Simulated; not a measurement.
# MgF2 (P4_2/mnm): Ag_Mg, q = +1, part 2 of 2

How does the lattice of MgF2 (P4_2/mnm) respond to Ag_Mg at charge +1, and which states lie at the filling edge? The model is a cell of 72 host atoms with 1 Mg taken out and 1 Ag put in.

Plane-wave PAW DFT, PBEsol; relaxation and single points of a defect supercell at fixed charge in a uniform background.

So far: The structure; Geometry, PBEsol.

### Step 3. Single point on the relaxed structure

Level of this step: plane-wave PAW DFT, PBEsol; single point of a charged defect supercell on the structure relaxed with PBEsol; PAW set soft_1.

Defect states can disperse in a cell of this size, so the energy is taken again at a 2×2×2 shifted mesh, on the relaxed structure. This run also reports how far each state near the gap is spread, and the spin density at the nuclei.

The sampling is now a 2×2×2 shifted mesh.

The input, qp1_M2.point/input.yaml:

```yaml
crystal:
  checkpoint: "../qp1_M2.relax.run"
  host: checkpoint
total_charge: 1
basis:
  ecutwfc: 420
  xc_grid: 2
hamiltonian:
  xc: pbesol
  pseudopotentials: { kind: paw, paw: { folder: soft_1 }, xc_functional: pbe }
kpoints:
  mp_grid: { grid: [2, 2, 2], shift: [0.5, 0.5, 0.5] }
magnetization:
  spin_polarized: true
  initial_magnetization: 2
  spin_locking: { lock_magnetization: hard }
scf:
  occupations: { method: fermi_dirac, width: 0.01 }
  max_iter: 80
output:
  forces: true
  eigenvalues: true
  charged_corrections:
    epsilon: [2.03, 2.03, 2.06]
    static_epsilon: [5.73, 5.73, 4.84]
    defect_position: [0.5, 0.5, 0.666667]
  eigenstates: { localisation: true }
  populations: true
  efg: {}
checkpoint:
  read: "../qp1_M2.relax.run"
  write: "../qp1_M2.point.run"
  compress: false
  write_wavefunctions: false
  write_every: 100000
```

The run is started by

```console
$ dft run input.yaml --threads 4 --pin off --max-ram 15073MiB --backend cpu --events-out ev --progress --plain --runs-dir out
```

Numbers of over 12 decimals in the logs are rounded to 6 here.

What it wrote:

```text
[...]
crystal.checkpoint: the structure is that of <dir>, a `relax` run, at its step 4: its result, under pbesol at a charge of 1 e; 72 atoms read, 0 with a starting moment; crystal.structure_sha256 for this input is
Ag: output.efg is read without spin–orbit coupling, which moves field gradients at and beside such atoms by some per cent and up to a factor of two; PAW files take it under magnetization.noncollinear and magnetization.spin_orbit
[...]
Crystal: 72 atoms, lattice volume = 791.292 Å³
Basis set: ecut = 420 eV, 15483 PW (Γ), exchange–correlation on 128×128×128 points (8 copies of the dense FFT grid, shifted against one another)
Bands: 365, of which v1, the nominal top of the filled ones, is band 292 counted from 1 (291 counted from 0)
Symmetry: 1 space group operations
[...]
k-points: 4 of 8 (time reversal used)
[...]
Stability of the state it starts from, as read at its close in the collinear treatment: not read negative (Ritz values of 1 − χ₀K, real part plus size of imaginary part, from 1.1 to 1.2, by its mixing steps under no symmetry); [...]
Starting moments: Σ|m| = 2 μB on 72 of 72 sites; this step starts from the density that it was given
[...]
iter 1 solved again at ethr=5.41e-8 eV; its pass at ethr=3.10e-3 eV (dr2=3.16e-4 eV) is discarded
[...]
SCF iter   5: F=-90036.722605 eV  HF=-90036.722605 eV  |F-HF|=4.26e-9  |Δ(HF+E_count)|=   2.58e-8  Δρ=9.72e-7 (↑9.59e-7 ↓9.72e-7)  dr2=1.89e-8  dr2_m=1.12e-9  M=2.000 μB ∫|m|=2.127 μB  ethr=1.71e-11  ⟨swp⟩=6.9  Hψ=10220  notcnv=0
SCF 1 converged in 5 iterations: F = -90036.722605 eV  dr2 = 1.89e-8
[...]
SCF converged after 5 iterations
Magnetization: 2.0000 μB (293.0000 up, 291.0000 down)
Absolute magnetization: 2.1263 μB (∫|ρ↑−ρ↓|, with the PAW one-centre terms)
[...]
Per-site moments (μB) at R_I (Å): [(-1.0257950414606716e-5, 0.820333), (1.666423612310393e-6, 0.815885), (0.000510127, 0.819213), [... 69 left out ...]
Free energy (F): -90036.722605 eV
[...]
Internal energy: -90036.722605 eV  (E = F + TS)
E sigma→0 (E₀):  -90036.722605 eV
Fermi energy:    3.081794 (↑ 6.172438, ↓ 2.931761) eV
[...]
--- Forces (eV/Å), atoms counted from 1 ---
  atom   1  Mg    -0.00108378    -0.00043103    -0.00076402
  atom   2  Mg     0.00016547    -0.00037453     0.00058652
  [... 12 atoms left out ...]
  atom  15  F     -0.00030217    -0.00034964    -0.00017647
  [... 12 atoms left out ...]
  atom  28  F     -0.00089015     0.00000820    -0.00031457
  [... 4 atoms left out ...]
  atom  33  F     -0.00025451    -0.00219464    -0.00051609
  atom  34  F      0.00133896     0.00010534    -0.00155127
  [... 13 atoms left out ...]
  atom  48  F     -0.00120415    -0.00085360     0.00050183
  [... 5 atoms left out ...]
  atom  54  F      0.00061714     0.00017009     0.00024333
  [... 1 atom left out ...]
  atom  56  Mg    -0.00009383    -0.00030264     0.00401734
  [... 5 atoms left out ...]
  atom  62  Mg    -0.00014854    -0.00052379    -0.00468533
  [... 5 atoms left out ...]
  atom  68  Ag    -0.00057098    -0.00030876    -0.00023029
  [... 2 atoms left out ...]
  atom  71  F     -0.00060866     0.00047106    -0.00023370
  [... 1 atom left out ...]
  max |Σ_I F_I| component: 9.62e-6 eV/Å
--- PAW observables at the nuclei: V_zz in 10²¹ V/m², potentials from the cell's mean, atoms counted from 1 ---
  [... 28 lines on atoms farther from the defect left out ...]
  atom  15  F  V_zz =   +13.468587   η = 0.5159   by run symmetry: allowed
            electrostatic potential = -734.690679 V   contact ρ = 3116.289619 e/Å³   contact ρ_s (e/Å³): all electrons +0.513499, valence +0.826885
  [... 24 lines on atoms farther from the defect left out ...]
  atom  28  F  V_zz =   +12.693520   η = 0.6533   by run symmetry: allowed
[...]
atom  33  F  V_zz =    -4.641390   η = 0.3315   by run symmetry: allowed
[...]
atom  34  F  V_zz =   +12.694571   η = 0.6535   by run symmetry: allowed
[...]
atom  48  F  V_zz =   +12.694998   η = 0.6533   by run symmetry: allowed
[...]
atom  54  F  V_zz =   +12.694911   η = 0.6533   by run symmetry: allowed
[...]
atom  56  Mg V_zz =    +0.577473   η = 0.3317   by run symmetry: allowed
[...]
atom  62  Mg V_zz =    +0.577735   η = 0.3316   by run symmetry: allowed
[...]
atom  68  Ag V_zz =    -2.061066   η = 0.1123   by run symmetry: allowed
[...]
atom  71  F  V_zz =   +13.467012   η = 0.5160   by run symmetry: allowed
[...]
F Makov-Payne    = n/a  (the rows are of the electrons' constant alone; dft place-levels tells what screens the charge)
[...]
--- Band table (eV; the first three rows and the last of 8) ---
[...]
[... further k-points left out ...]
--- Löwdin populations: 72 sites ---
  site symbol       q [e]    m [muB]
     0     Mg      8.3423    -0.0000
     1     Mg      8.3412    -0.0000
  [... 12 atoms left out ...]
    14      F      7.6327     0.1617
  [... 12 atoms left out ...]
    27      F      7.6262     0.1706
  [... 4 atoms left out ...]
    32      F      7.7748    -0.0001
    33      F      7.6262     0.1706
  [... 13 atoms left out ...]
    47      F      7.6262     0.1706
  [... 5 atoms left out ...]
    53      F      7.6262     0.1706
  [... 1 atom left out ...]
    55     Mg      8.3415    -0.0009
  [... 5 atoms left out ...]
    61     Mg      8.3415    -0.0009
  [... 5 atoms left out ...]
    67     Ag     17.4269     0.9167
  [... 2 atoms left out ...]
    70      F      7.6327     0.1617
  [... 1 atom left out ...]
  spilling = 0.004204 (of n_electrons = 584.000000)
```

Run time: 3.2 min. Hardware: 4 threads of Arm Neoverse V1, shared host; peak memory 5.4 GiB.

Reading the cycles: dr2 is the Hartree energy of the density residual (eV), the measure of convergence; HF is the Harris–Foulkes estimate of the energy, which meets the free energy F at convergence.

Under PBEsol at a 2×2×2 shifted mesh the largest force component on this structure is 0.00 eV/Å.

States next to the filling edge at the first k-point, on the run's own zero (eigenstates.tsv). The participation number counts the atoms that a state is spread over, of 72; bands count from 0.

```
spin  band  energy (eV)  occupation  participation  largest share on  share
down   285        2.110        1.00           30.4               F69   0.07
down   286        2.118        1.00           25.8               F33   0.05
down   287        2.179        1.00           32.7               F18   0.05
down   288        2.187        1.00           26.1               F11   0.06
down   289        2.210        1.00           21.4               F27   0.06
down   290        2.387        1.00           38.2                F6   0.04
down   291        3.474        0.00            3.6              Ag68   0.47
down   292        3.592        0.00            3.6              Ag68   0.48
down   293        9.724        0.00           42.4              Ag68   0.08
down   294       10.772        0.00           37.9              Ag68   0.10
down   295       11.187        0.00           55.8               F53   0.03
  up   287        2.171        1.00           34.5               F18   0.05
  up   288        2.183        1.00           25.3               F11   0.06
  up   289        2.199        1.00           21.8               F39   0.06
  up   290        2.375        1.00           39.3               F24   0.04
  up   291        2.595        1.00            5.3              Ag68   0.36
  up   292        2.692        1.00            4.6              Ag68   0.40
  up   293        9.655        0.00           34.1              Ag68   0.10
  up   294       10.693        0.00           37.8              Ag68   0.10
  up   295       11.177        0.00           55.8               F53   0.03
  up   296       11.224        0.00           57.7                F3   0.03
  up   297       11.915        0.00           47.6              Ag68   0.05
```

Under PBEsol at the first k-point of a 2×2×2 shifted mesh, the highest filled state is spin up, spread over 5 of 72 atoms, and the lowest empty one, 0.78 eV above it, is spin down, spread over 4 of 72 atoms.

Valence electrons by atom (Löwdin), nearest atoms first, with the excess over far atoms of the same element, which can also hold differences between inequivalent host sites (the log counts sites from 0):

```
atom  distance from the centre (Å)  electrons  excess
Ag68                          0.00     17.427       -
 F15                          2.05      7.633  -0.141
 F71                          2.05      7.633  -0.141
 F34                          2.07      7.626  -0.147
 F54                          2.07      7.626  -0.147
 F28                          2.08      7.626  -0.147
 F48                          2.08      7.626  -0.147
Mg56                          3.12      8.342   0.000
```

The largest moments in the atoms' spheres: Ag68 0.92, F34 0.16, F48 0.16, F54 0.16, F28 0.16, F71 0.15 μB.

Isotropic hyperfine couplings from the contact spin densities (Fermi contact term with core polarisation, no dipolar part), the largest:

```
atom  isotope  distance from the centre (Å)  contact spin density (e/Å³)  A (MHz)
 F15      19F                          2.05                        0.513    160.1
 F71      19F                          2.05                        0.513    160.1
 F28      19F                          2.08                        0.432    134.8
 F54      19F                          2.07                        0.432    134.8
 F48      19F                          2.08                        0.432    134.8
 F34      19F                          2.07                        0.432    134.7
Ag68    107Ag                          0.00                        -4.29     57.7
 F69      19F                          4.57                       0.0260      8.1
 F17      19F                          4.57                       0.0260      8.1
 F45      19F                          4.67                      0.00614      1.9
```

From the caveats of place-levels on the PBEsol run of this state at a 2×2×2 shifted mesh, each cut to its opening words:

- charge +1 (2 μB): its alignment with the host at atomic sites is doubtful: the mean over the far sites moves by +0.0668 eV from their farther parts to their nearer, more than [...]
- charge +1 (2 μB): its displacements don't fall off away from the defect: farther atoms stand 0.019 Å off the host's places
- charge +1 (2 μB): flagged: stability check not made

### Step 4. Results

```
charge                                                                 : +1
total moment                                                           : 2.00 μB, locked in the input
energy gained in the first finished relaxation of this state as set up : 1.14 eV, from the randomly displaced start
largest displacement from the ideal sites                              : 0.08 Å
neighbours of Ag68                                                     : F 2.05, F 2.05, F 2.07, F 2.07, F 2.07, F 2.07 Å
correction by place-levels, image charge and alignment (PBEsol)        : 0.61 eV
move of Ag68 off its site                                              : 0.00 Å
highest filled state at the first k-point                              : spin up, spread over 5 of 72 atoms
lowest empty state at the first k-point                                : 0.78 eV above it, spin down, spread over 4 of 72 atoms
largest moment in an atom's sphere                                     : 0.92 μB on Ag68
largest contact hyperfine coupling                                     : 160 MHz (19F, F15)
```

What this shows: At charge +1 the cell relaxes by 1.14 eV from its start (a figure that depends in part on that start) in its first finished relaxation; after the last one (PBEsol) atoms stand up to 0.08 Å from the ideal sites; at the first k-point the highest filled state is spread over 5 of 72 atoms and the lowest empty one lies 0.78 eV above it. place-levels (PBEsol) holds charge +1 at 2 μB (lowest) and 0 μB (0.35 eV over the lowest), and puts (+1/0) at 0.97 eV above the valence top, with a gap of 6.89 eV. The energy fell by 1.145 eV from the randomly displaced start; against the sites as typed, Mg61 ends farthest off, by 0.08 Å, once the mean shift is taken out. Against a neutral run at the same places, place-levels reads the difference in charge as narrow (1.36 Å where it is widest against the cell, wide from 1.59 Å); the carrier so read can be that of either run. What this leaves open: PBEsol makes the gap too small and tends to spread out bound carriers; spin–orbit coupling, which can matter with heavy atoms, is left out.

[Logs are printed without paths, hosts, clocks, repeated set-up lines and the standing remarks that a program may print on its own settings, such as how far it seeks lower states.]

[Hosts, paths, dates, database ids (printed as entryN), source tags and the programs' standing remarks are cut or masked in the printed files.]

[A defect's name tells the site on which it was built; relaxed atoms can leave that site.]

[For some hosts the program warned that the k-mesh of the response run may be too coarse for force constants and the static dielectric constant; such warnings are not shown here.]
